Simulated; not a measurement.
## Bands by layer and vacuum level of the (100) face of fcc Cu (5-atom slab)

How far below the vacuum do the levels of the (100) face of fcc Cu (5-atom slab) lie, and where along the normal do they sit?

From the literature, measured:
- Work function, clean Cu(100) surface: 4.65 eV (UPS (He I) secondary electron cut-off, normal emission; single crystal cleaned by Ar+ bombardment and annealing in UHV). “Self-assembly of the chiral donor-acceptor molecule DCzDCN on Cu(100)”, 2023, arxiv:2310.19534.
- Work function, bare Cu(100) surface: 4.73 eV (clean single crystal surface, literature value; cited literature value, quoted in passing; measurement method and temperature not given). Quoted in “Contrasting Mechanisms for Photodissociation of Methyl Halides Adsorbed on Thin Films of C6H6 and C6F6”, 2021, arxiv:2101.10381.

Calculated with an electronic-structure code; DFT, PBEsol, plane-wave PAW, scalar-relativistic; PAW set soft_1.

### 1. Set-up

The cell holds 5 atoms: 5 Cu. Its edges and angles: a = 2.556 Å, b = 2.556 Å, c = 21.230 Å, α = 90.0°, β = 90.0°, γ = 90.0°. It derives from Cu. How the cell was made: stoichiometric; both faces alike; layers: 5. Regions: L1, 1 atom (1 Cu); L2, 1 atom (1 Cu); L3, 1 atom (1 Cu); rest, 2 atoms (2 Cu). Vacuum lies along c.

### 2. Relaxation

The cut or typed positions aren't at rest, and spectra shift with geometry, so the relaxation comes first. 1 atoms are held to stand for the bulk.

Contents of input.yaml:

```yaml
crystal:
  lattice:
    - [2.556191014, 0.0, 0.0]
    - [0.0, 2.556191014, 0.0]
    - [0.0, 0.0, 21.23]
  atoms:
    - { symbol: Cu, position: [0.0, 0.0, 0.670277909] }
    - { symbol: Cu, position: [0.5, 0.5, 0.585138954] }
    - { symbol: Cu, position: [0.0, 0.0, 0.5] }
    - { symbol: Cu, position: [0.5, 0.5, 0.414861046] }
    - { symbol: Cu, position: [0.0, 0.0, 0.329722091] }
kpoints:
  mp_grid: { grid: [12, 12, 1] }
scf:
  occupations: { method: fermi_dirac, width: 0.05 }
  n_extra_bands: 8
hamiltonian:
  xc: pbesol
  pseudopotentials: { kind: paw, paw: { folder: soft_1 }, xc_functional: pbe }
output:
  forces: true
  write_potential: true
  volumetric_format: []
relax:
  f_tol: 0.03
  max_steps: 45
  constraints: [{ sites: [2] }]
```

On the command line:

```console
> dft run input.yaml --threads 4 --pin off --max-ram 11264MiB --backend cpu --events-out ev --progress --plain --runs-dir out
```

Numbers of over 12 decimals in the logs are rounded to 6 here.

Output:

```text
scf.n_extra_bands = 8 over 48 filled bands (N_el = 95.0): the run solves 56 bands
Engine: dft, aarch64-unknown-linux-gnu
Pseudopotentials: kind: paw
Pseudopotential: Cu, paw, valence charge 19, recommended cutoff 420 eV (normal), soft_1/Cu.paw
Functional definition: PBEsol
  exchange = pbesol_x
  correlation = pbesol_c
Crystal: 5 atoms, lattice volume = 138.719 Å³
Basis set: ecut = 420 eV, 2747 PW (Γ), exchange–correlation on 36×36×288 points (8 copies of the dense FFT grid, shifted against one another)
Bands: 56, of which v1, the nominal top of the filled ones, is band 48 counted from 1 (47 counted from 0)
Symmetry: 16 space group operations
Space group: P4/mmm (ITA 123), of the structure as read, at distance tolerance 5.2e-5 Å
k-points: 28 of 144
Non-local potential: Cu, projectors of the file, l = 0: 3, l = 1: 2, l = 2: 3, l = 3: 1
PAW form: soft (Blöchl's): semilocal exchange-correlation on the pseudo side does not see the compensation charge
PAW frozen core: Cu, regenerated for the run's functional, and the local potential with it (the file was generated under x = pbe(κ = 0.804, μ = 0.219515), c = pbe(β = 0.066725))
PAW one-centre angular grid: Cu, 590 points (default); XC on 64 Gauss nodes
Initial density: superposition of atomic densities (neutral atoms: chi_scale 0, normalization atom)
Initial wavefunctions: pseudopotential atomic-orbital guess
Functional: x = pbesol(κ = 0.804, μ = 0.123457), c = pbesol(β = 0.046)
SCF iter   1: F=—  HF=-32947.142821 eV  |F-HF|=—  |Δ(HF+E_count)|=         —  Δρ=1.79e-1  dr2=2.68e1  ethr=3.10e-3  ⟨swp⟩=8.0  Hψ=6500  notcnv=0  defer=7
preconditioner: auto → LDOS  [metal: Δε(μ)=0.069 eV  Ē_g=7.089 eV  σ=0.050 eV  W_gap=0.33  n_scr=36 (ndim 8)  ℏωp=23.4 eV  f_vac=0.528  D(μ)=2.53/eV (n_scr^D=12)  β→1.0]
SCF iter   2: F=—  HF=-32975.868449 eV  |F-HF|=—  |Δ(HF+E_count)|=    2.87e1  Δρ=3.57e-1  dr2=1.00e2  ethr=3.10e-3  ⟨swp⟩=4.0  Hψ=5188  notcnv=0  defer=67  recentre
SCF iter   3: F=—  HF=-32942.597323 eV  |F-HF|=—  |Δ(HF+E_count)|=    3.33e1  Δρ=4.10e-2  dr2=1.69e0  ethr=3.10e-3  ⟨swp⟩=4.0  Hψ=4351  notcnv=0  defer=82
SCF iter   4: F=—  HF=-32942.330889 eV  |F-HF|=—  |Δ(HF+E_count)|=   2.66e-1  Δρ=7.06e-3  dr2=6.36e-2  ethr=1.78e-3  ⟨swp⟩=2.1  Hψ=2648  notcnv=0  defer=78
SCF iter   5: F=—  HF=-32942.338671 eV  |F-HF|=—  |Δ(HF+E_count)|=   7.78e-3  Δρ=9.60e-3  dr2=7.37e-2  ethr=6.70e-5  ⟨swp⟩=2.4  Hψ=3077  notcnv=0  defer=75
SCF iter   6: F=—  HF=-32942.327861 eV  |F-HF|=—  |Δ(HF+E_count)|=   1.08e-2  Δρ=1.41e-3  dr2=2.72e-3  ethr=6.70e-5  ⟨swp⟩=2.0  Hψ=2386  notcnv=0  defer=75
SCF iter   7: F=—  HF=-32942.328878 eV  |F-HF|=—  |Δ(HF+E_count)|=   1.02e-3  Δρ=5.70e-4  dr2=3.53e-4  ethr=2.86e-6  ⟨swp⟩=2.1  Hψ=2400  notcnv=0  defer=75
SCF iter   8: F=—  HF=-32942.328943 eV  |F-HF|=—  |Δ(HF+E_count)|=   6.52e-5  Δρ=1.72e-4  dr2=2.68e-5  ethr=3.72e-7  ⟨swp⟩=2.0  Hψ=2306  notcnv=0  defer=75
SCF iter   9: F=-32942.328976 eV  HF=-32942.328978 eV  |F-HF|=2.02e-6  |Δ(HF+E_count)|=   3.48e-5  Δρ=7.86e-5  dr2=6.95e-6  ethr=2.37e-8  ⟨swp⟩=11.9  Hψ=14472  notcnv=0
SCF 1 converged in 9 iterations: F = -32942.328976 eV  dr2 = 6.95e-6
  greatest PAW one-centre occupation: 1.000 electrons in one spin orbital (limit 2), on the Cu atom at site 4 (counted from 0), in its partial waves of l = 0
relax step   1: F+E_penalty+E_count = -32942.32897553 eV  Δ(F+E_penalty+E_count) = +0.000e0 eV  max|allowed force component| = 4.845e-1 eV/Å  Δτ_max = 0.0000 Å  (9 SCF iters, dr2 threshold 2.25e-5 eV, accepted)
Initial density: handed on by an earlier stage of this run
Initial wavefunctions: those handed on with the density
iter 1 solved again at ethr=6.34e-5 eV; its pass at ethr=3.10e-3 eV (dr2=6.03e-2 eV) is discarded
SCF iter   1: F=—  HF=-32942.394181 eV  |F-HF|=—  |Δ(HF+E_count)|=         —  Δρ=9.30e-3  dr2=6.29e-2  ethr=6.34e-5  ⟨swp⟩=2.0  Hψ=6084  notcnv=0  defer=70
preconditioner: auto → LDOS  [metal: Δε(μ)=0.047 eV  Ē_g=7.922 eV  σ=0.050 eV  W_gap=0.23  n_scr=36 (ndim 8)  ℏωp=23.4 eV  f_vac=0.534  D(μ)=1.76/eV (n_scr^D=10)  β→1.0]
SCF iter   2: F=—  HF=-32942.410318 eV  |F-HF|=—  |Δ(HF+E_count)|=   1.61e-2  Δρ=1.40e-2  dr2=1.75e-1  ethr=6.34e-5  ⟨swp⟩=2.6  Hψ=2949  notcnv=0  defer=70  recentre
SCF iter   3: F=—  HF=-32942.382303 eV  |F-HF|=—  |Δ(HF+E_count)|=   2.80e-2  Δρ=6.11e-3  dr2=3.22e-2  ethr=6.34e-5  ⟨swp⟩=2.5  Hψ=3208  notcnv=0  defer=72
SCF iter   4: F=—  HF=-32942.376568 eV  |F-HF|=—  |Δ(HF+E_count)|=   5.73e-3  Δρ=6.41e-4  dr2=7.27e-4  ethr=3.39e-5  ⟨swp⟩=2.0  Hψ=2375  notcnv=0  defer=73
SCF iter   5: F=—  HF=-32942.376701 eV  |F-HF|=—  |Δ(HF+E_count)|=   1.33e-4  Δρ=5.58e-4  dr2=2.35e-4  ethr=7.66e-7  ⟨swp⟩=3.4  Hψ=3260  notcnv=0  defer=73
SCF iter   6: F=-32942.376684 eV  HF=-32942.376656 eV  |F-HF|=2.80e-5  |Δ(HF+E_count)|=   4.56e-5  Δρ=8.59e-5  dr2=5.16e-6  ethr=1.54e-8  ⟨swp⟩=10.6  Hψ=13732  notcnv=0
SCF 2 converged in 6 iterations: F = -32942.376684 eV  dr2 = 5.16e-6
relax step   2: F+E_penalty+E_count = -32942.37668355 eV  Δ(F+E_penalty+E_count) = -4.771e-2 eV  max|allowed force component| = 3.092e-1 eV/Å  Δτ_max = 0.0722 Å  (6 SCF iters, dr2 threshold 1.47e-5 eV, accepted)
SCF iter   1: F=—  HF=-32942.444590 eV  |F-HF|=—  |Δ(HF+E_count)|=         —  Δρ=1.39e-2  dr2=1.54e-1  ethr=1.37e-3  ⟨swp⟩=5.4  Hψ=3848  notcnv=0  defer=50
preconditioner: auto → LDOS  [metal: Δε(μ)=0.014 eV  Ē_g=8.044 eV  σ=0.050 eV  W_gap=0.07  n_scr=36 (ndim 8)  ℏωp=23.4 eV  f_vac=0.543  D(μ)=1.94/eV (n_scr^D=10)  β→1.0]
SCF iter   2: F=—  HF=-32942.459144 eV  |F-HF|=—  |Δ(HF+E_count)|=   1.46e-2  Δρ=1.79e-2  dr2=2.84e-1  ethr=1.62e-4  ⟨swp⟩=3.0  Hψ=3185  notcnv=0  defer=85
SCF iter   3: F=—  HF=-32942.405546 eV  |F-HF|=—  |Δ(HF+E_count)|=   5.36e-2  Δρ=2.87e-3  dr2=1.47e-2  ethr=1.62e-4  ⟨swp⟩=2.2  Hψ=2579  notcnv=0  defer=85
SCF iter   4: F=—  HF=-32942.404130 eV  |F-HF|=—  |Δ(HF+E_count)|=   1.42e-3  Δρ=9.19e-4  dr2=7.91e-4  ethr=1.55e-5  ⟨swp⟩=2.0  Hψ=2443  notcnv=0  defer=85
SCF iter   5: F=—  HF=-32942.404306 eV  |F-HF|=—  |Δ(HF+E_count)|=   1.76e-4  Δρ=8.10e-4  dr2=4.99e-4  ethr=8.33e-7  ⟨swp⟩=2.6  Hψ=3053  notcnv=0  defer=84
SCF iter   6: F=—  HF=-32942.404278 eV  |F-HF|=—  |Δ(HF+E_count)|=   2.78e-5  Δρ=1.84e-4  dr2=2.63e-5  ethr=5.25e-7  ⟨swp⟩=2.0  Hψ=2264  notcnv=0  defer=84
SCF iter   7: F=—  HF=-32942.404317 eV  |F-HF|=—  |Δ(HF+E_count)|=   3.89e-5  Δρ=1.49e-4  dr2=1.72e-5  ethr=6.29e-9  ⟨swp⟩=12.0  Hψ=14969  notcnv=0
SCF iter   8: F=-32942.404326 eV  HF=-32942.404327 eV  |F-HF|=9.41e-7  |Δ(HF+E_count)|=   9.12e-6  Δρ=4.09e-5  dr2=2.21e-6  ethr=6.29e-9  ⟨swp⟩=9.6  Hψ=12799  notcnv=0
SCF 3 converged in 8 iterations: F = -32942.404326 eV  dr2 = 2.21e-6
relax step   3: F+E_penalty+E_count = -32942.40432556 eV  Δ(F+E_penalty+E_count) = -2.764e-2 eV  max|allowed force component| = 3.289e-2 eV/Å  Δτ_max = 0.1061 Å  (8 SCF iters, dr2 threshold 5.98e-6 eV, accepted)
SCF iter   1: F=—  HF=-32942.404534 eV  |F-HF|=—  |Δ(HF+E_count)|=         —  Δρ=4.30e-4  dr2=1.18e-4  ethr=2.15e-6  ⟨swp⟩=2.5  Hψ=3032  notcnv=0  defer=81
preconditioner: auto → LDOS  [metal: Δε(μ)=0.032 eV  Ē_g=8.057 eV  σ=0.050 eV  W_gap=0.16  n_scr=36 (ndim 8)  ℏωp=23.4 eV  f_vac=0.545  D(μ)=1.87/eV (n_scr^D=10)  β→1.0]
SCF iter   2: F=—  HF=-32942.404547 eV  |F-HF|=—  |Δ(HF+E_count)|=   1.29e-5  Δρ=5.75e-4  dr2=2.68e-4  ethr=1.24e-7  ⟨swp⟩=3.1  Hψ=3484  notcnv=0  defer=81
SCF iter   3: F=—  HF=-32942.404525 eV  |F-HF|=—  |Δ(HF+E_count)|=   2.26e-5  Δρ=4.08e-4  dr2=1.30e-4  ethr=1.24e-7  ⟨swp⟩=2.3  Hψ=2808  notcnv=0  defer=81
SCF iter   4: F=—  HF=-32942.404499 eV  |F-HF|=—  |Δ(HF+E_count)|=   2.61e-5  Δρ=1.38e-4  dr2=1.57e-5  ethr=1.24e-7  ⟨swp⟩=2.1  Hψ=2076  notcnv=0  defer=81
SCF iter   5: F=—  HF=-32942.404478 eV  |F-HF|=—  |Δ(HF+E_count)|=   2.09e-5  Δρ=3.81e-5  dr2=1.06e-6  ethr=1.65e-8  ⟨swp⟩=2.0  Hψ=2106  notcnv=0  defer=81
SCF iter   6: F=-32942.404478 eV  HF=-32942.404478 eV  |F-HF|=8.33e-8  |Δ(HF+E_count)|=   1.59e-7  Δρ=5.14e-6  dr2=2.17e-8  ethr=1.05e-10  ⟨swp⟩=8.5  Hψ=12278  notcnv=0
SCF 4 converged in 6 iterations: F = -32942.404478 eV  dr2 = 2.17e-8
relax step   4: F+E_penalty+E_count = -32942.40447765 eV  Δ(F+E_penalty+E_count) = -1.521e-4 eV  max|allowed force component| = 3.988e-4 eV/Å  Δτ_max = 0.0034 Å  (6 SCF iters, accepted)
NSCF: frozen V_eff on 28 k-points
the band table was solved once a step of the walk had ended and its energy, with any forces and stress, was formed, with the checks that follow a solve (7944 applications of the Hamiltonian). They found nothing against the state; the energy, forces and stress were not computed again (output.eigenvalues in the input reference)
WARN: The output density's exchange-correlation potential varies sharply where the density is thin. Do not read a vacuum level from v_tot or v_xc, or from such a field of the output density. On a cell that repeats whose density bears no net charge and no dipole along the vacuum's axis use v_es (v_loc + v_h of the components); under efield.dipole_correction with no amplitude use v_es + v_field, which holds any externa [...]
SCF converged after 6 iterations
Free energy (F): -32942.404478 eV
Harris-Foulkes:  -32942.404478 eV  (|F-HF|=8.33e-8)
Internal energy: -32942.389840 eV  (E = F + TS)
E sigma→0 (E₀):  -32942.397159 eV
Entropy (-TS):   -0.014637 eV (-2.927 meV/atom)
Fermi energy:    4.276967 eV
--- Per-component energies (eV) ---
  E_band       = -2965.255598
  E_kinetic    = 1311.298746
  E_local      = -180994.997745  (includes V_loc(G=0)·N_el)
  E_nonlocal   = 4463.112178
  E_hartree    = 88203.176654
  E_xc         = -341.557699
  E_vxc        = -442.602643  (∫ρ·V_xc dr)
  E_paw        = -8898.477778  (= ΣΔE_a)
  E_vpaw       = -3708.431387  (= ΣTr[D̂ρ^β])
  E_aug_tail   = 0.004894  (compensation charges beyond the density's cutoff)
  E_ewald      = 63314.019897
  E_core_change = 1.031013  (= ΣΔE_core)
  E_smearing   = -0.014637  (= −TS)
  E_closure    = -0.000000  (closes the sum)
  Σ components = -32942.404478   (vs F -32942.404478, Δ=0.00e0)
--- Forces (eV/Å), atoms counted from 1 ---
  atom   1  Cu     0.00000000     0.00000000    -0.00039884
  atom   2  Cu    -0.00000000     0.00000000     0.00016879
  atom   3  Cu     0.00000000     0.00000000     0.00000000
  atom   4  Cu    -0.00000000     0.00000000    -0.00016879
  atom   5  Cu     0.00000000     0.00000000     0.00039884
  max |Σ_I F_I| component: 1.62e-27 eV/Å
--- Band table (eV; the first three rows and the last of 28) ---
  k-point 0: bands = [... 44 lower, 2.6530, 2.8049, 2.8231, 2.8507, 2.8507, 4.4123, 5.8223, 8.6524, ... 4 higher]
  k-point 1: bands = [... 44 lower, 2.7263, 2.7406, 2.7814, 2.8774, 2.8918, 4.7020, 6.1592, 8.8106, ... 4 higher]
  k-point 2: bands = [... 44 lower, 2.6809, 2.6831, 2.8052, 2.8677, 3.4179, 5.3809, 6.9891, 9.2832, ... 4 higher]
  k-point 27: bands = [... 44 lower, 3.1588, 6.2238, 6.2238, 8.0166, 8.0166, 10.4485, 10.4485, 11.4960, ... 4 higher]
--- Relaxed structure (4 steps of the walk, 4 accepted, 0 SCFs on fresh bases) ---
  F+E_penalty+E_count = -32942.40447765 eV   max|allowed force component| = 3.988e-4 eV/Å
  atoms:
    - { symbol: Cu, position: [0, 0, 0.662037] }
    - { symbol: Cu, position: [0.500000, 0.500000, 0.582632] }
    - { symbol: Cu, position: [0.0, 0.0, 0.5] }
    - { symbol: Cu, position: [0.500000, 0.500000, 0.417368] }
    - { symbol: Cu, position: [0, 0, 0.337963] }
```

Wall time 13 s (4 threads of Arm Neoverse V2, shared host); peak memory 0.56 GiB.

Relaxation path:

```csv
step,energy less that of the first step (eV),largest force component (eV/Å)
1,0.0000,0.4845
2,-0.0477,0.3092
3,-0.0754,0.0329
4,-0.0755,0.0004
```

Forces are held to the 16 operations that the run works with; a distortion that breaks them can't arise in this run.

The atoms that moved most (Å):

```csv
atom,dx,dy,dz,length
Cu1,0.000,0.000,-0.175,0.175
Cu5,0.000,0.000,0.175,0.175
Cu2,0.000,0.000,-0.053,0.053
Cu4,0.000,0.000,0.053,0.053
```

Final coordinates:

```xyz
5
Lattice="2.5562 0.0000 0.0000 0.0000 2.5562 0.0000 0.0000 0.0000 21.2300" Properties=species:S:1:pos:R:3
Cu    0.0000    0.0000   14.0551
Cu    1.2781    1.2781   12.3693
Cu    0.0000    0.0000   10.6150
Cu    1.2781    1.2781    8.8607
Cu    0.0000    0.0000    7.1749
```

This step gave:

```
free energy               : -32942.4045 eV
energy at zero smearing   : -32942.3972 eV
smearing term TS          : 0.01464 eV
Fermi energy              : 4.277 eV
symmetry operations       : 16
work function, upper face : 4.606 eV
work function, lower face : 4.606 eV
```

The relaxation ends 15 meV an atom lower, with a largest force component of 4.0e-4 eV/Å on the free atoms.

### 3. Bands by layer

The main run: bands along the zone's path, each state's share in the top and middle regions, the DOS and the planar potential.

Contents of input.yaml:

```yaml
crystal:
  lattice:
    - [2.556191014, 0.0, 0.0]
    - [0.0, 2.556191014, 0.0]
    - [0.0, 0.0, 21.23]
  atoms:
    - { symbol: Cu, position: [0.0, 0.0, 0.662037276] }
    - { symbol: Cu, position: [0.5, 0.5, 0.5826323685] }
    - { symbol: Cu, position: [0.0, 0.0, 0.5] }
    - { symbol: Cu, position: [0.5, 0.5, 0.4173676315] }
    - { symbol: Cu, position: [0.0, 0.0, 0.337962724] }
kpoints:
  mp_grid: { grid: [14, 14, 1] }
scf:
  occupations: { method: fermi_dirac, width: 0.05 }
  n_extra_bands: 8
hamiltonian:
  xc: pbesol
  pseudopotentials: { kind: paw, paw: { folder: soft_1 }, xc_functional: pbe }
output:
  forces: true
  write_potential: true
  volumetric_format: []
  dos:
    projected: true
    de: 0.05
    e_range: [-30, 12]
    method: { smearing: { sigma: 0.15, scheme: gaussian } }
  eigenstates:
    kpoints:
      - [0.5, 0.5, 0.0]
      - [0.475, 0.475, 0.0]
      - [0.45, 0.45, 0.0]
      - [0.425, 0.425, 0.0]
      - [0.4, 0.4, 0.0]
      - [0.375, 0.375, 0.0]
      # [... 40 more points ...]
      - [0.5, 0.42857143, 0.0]
      - [0.5, 0.46428571, 0.0]
    e_range: [-8.0, 4.0]
    unfold:
      supercell_matrix: [[1, 0, 0], [0, 1, 0], [0, 0, 1]]
      layers:
        axis: 3
        edges: [0.14955, 0.438026, 0.438126, 0.561874, 0.561974, 0.85045]
```

Output:

```text
[...]
Crystal: 5 atoms, lattice volume = 138.719 Å³
Basis set: ecut = 420 eV, 2747 PW (Γ), exchange–correlation on 36×36×288 points (8 copies of the dense FFT grid, shifted against one another)
Bands: 56, of which v1, the nominal top of the filled ones, is band 48 counted from 1 (47 counted from 0)
Symmetry: 16 space group operations
[...]
k-points: 36 of 196
[...]
SCF iter   1: F=—  HF=-32947.304778 eV  |F-HF|=—  |Δ(HF+E_count)|=         —  Δρ=1.78e-1  dr2=2.62e1  ethr=3.10e-3  ⟨swp⟩=8.6  Hψ=8667  notcnv=0  defer=7
[...]
SCF iter  12: F=-32942.406921 eV  HF=-32942.406921 eV  |F-HF|=5.81e-9  |Δ(HF+E_count)|=   5.05e-8  Δρ=4.33e-6  dr2=1.54e-8  ethr=1.05e-10  ⟨swp⟩=11.7  Hψ=13765  notcnv=0
SCF 1 converged in 12 iterations: F = -32942.406921 eV  dr2 = 1.54e-8
[...]
NSCF: frozen V_eff on 48 k-points
[...]
SCF converged after 12 iterations
Free energy (F): -32942.406921 eV
[...]
Internal energy: -32942.394907 eV  (E = F + TS)
E sigma→0 (E₀):  -32942.400914 eV
Entropy (-TS):   -0.012014 eV (-2.403 meV/atom)
Fermi energy:    4.332650 eV
[...]
--- Forces (eV/Å), atoms counted from 1 ---
  atom   1  Cu     0.00000000     0.00000000    -0.02719019
  atom   2  Cu     0.00000000     0.00000000    -0.01514747
  atom   3  Cu     0.00000000     0.00000000     0.00000000
  atom   4  Cu     0.00000000     0.00000000     0.01514747
  atom   5  Cu     0.00000000     0.00000000     0.02719019
  max |Σ_I F_I| component: 3.47e-18 eV/Å
--- Band table (eV; the first three rows and the last of 36) ---
  k-point 0: bands = [... 44 lower, 2.6714, 2.8254, 2.8441, 2.8691, 2.8691, 4.4217, 5.8342, 8.6365, ... 4 higher]
  k-point 1: bands = [... 44 lower, 2.7319, 2.7726, 2.8129, 2.8588, 2.8937, 4.6401, 6.0859, 8.7529, ... 4 higher]
  k-point 2: bands = [... 44 lower, 2.7116, 2.7327, 2.8066, 2.8950, 3.2652, 5.1718, 6.7289, 9.1008, ... 4 higher]
  k-point 35: bands = [... 44 lower, 3.1791, 6.2468, 6.2468, 8.0372, 8.0372, 10.4683, 10.4683, 11.5182, ... 4 higher]
```

Elapsed: 11 s, on 4 threads; peak memory 0.64 GiB; 44 s of CPU time.

Numbers from this step:

```yaml
free_energy: -32942.4069 eV
energy_at_zero_smearing: -32942.4009 eV
smearing_term_ts: 0.01201 eV
fermi_energy: 4.333 eV
zero_of_energy: Fermi level
share_of_occupied_states_in_no_projected_shell: 0.0142 of the occupied states in the window
dos_at_the_fermi_level: 1.487 states/eV/cell
work_function_upper_face: 4.534 eV
work_function_lower_face: 4.534 eV
```

A(k,E), total over k along the path and E. Zero: Fermi level.

Values in eV⁻¹, 12 rows by 16 columns, each cell a mean:
```
 0.7  0.6  0.6  0.6  0.5  0.6  0.9  0.5  0.8  0.2  0.8  0.2  0.8  1.8  1.8  0.7
 0.3  0.9  0.7  0.6  0.5  0.9  0.9  1.1  0.4  0.8  1.4  1.0  2.8  2.3  0.7  0.2
 0.5  0.9  1.0  1.0  1.0  0.6  0.8  0.6  0.9  0.8  0.9  4.4  2.7  0.7  0.4  0.5
 4.2  3.1  2.5  2.4  2.5  3.0  3.2  3.2  2.7  2.5  3.9  2.5  1.6  1.9  2.9  4.2
 9.6 10.4 10.2  8.2  8.6 10.1 10.7 10.3  9.2  8.3  7.5  7.2  7.4  8.3 10.1  9.6
 3.1  3.6  4.7  7.8  9.3  8.9  8.1  8.7  9.6 10.0  8.9  8.4  7.5  6.0  3.9  3.1
 3.4  4.0  5.9  6.9  5.2  4.2  4.2  4.1  4.5  5.7  6.5  6.7  7.2  5.9  4.0  3.4
 6.4  6.6  6.0  4.6  4.3  3.1  2.6  2.7  3.6  3.4  2.7  2.5  3.2  5.6  6.5  6.4
 3.2  2.6  1.9  1.2  1.4  2.1  2.6  2.4  1.5  1.5  2.3  3.5  3.4  2.6  2.7  3.2
 0.4  0.4  0.9  1.1  0.7  1.1  0.7  0.9  1.1  0.9  1.6  0.7  0.4  0.3  0.3  0.4
 0.1  0.1  0.2  0.9  0.8  0.4  0.9  0.6  0.5  1.1  0.5  0.2  0.1  0.1  0.1  0.1
 0.1  0.1  0.1  0.5  0.9  0.7  0.2  0.4  0.9  0.8  0.1  0.1  0.1  0.1  0.1  0.1
```
Columns: k along the path (Å⁻¹) from 0 to 4.20; rows upwards: E (eV) from -7.7 to 1.61.

(Continued in part 2 of 2.)

[Logs are printed without paths, hosts, clocks, repeated set-up lines and the standing remarks that a program may print on its own settings, such as how far it seeks lower states.]

[Hosts, paths, dates, database ids (printed as entryN), source tags and the programs' standing remarks are cut or masked in the printed files.]

[Maps of the electrostatic potential energy from the program leave out the sawtooth potential of an applied field or a dipole correction, so their vacuum need not be flat; work functions include it.]
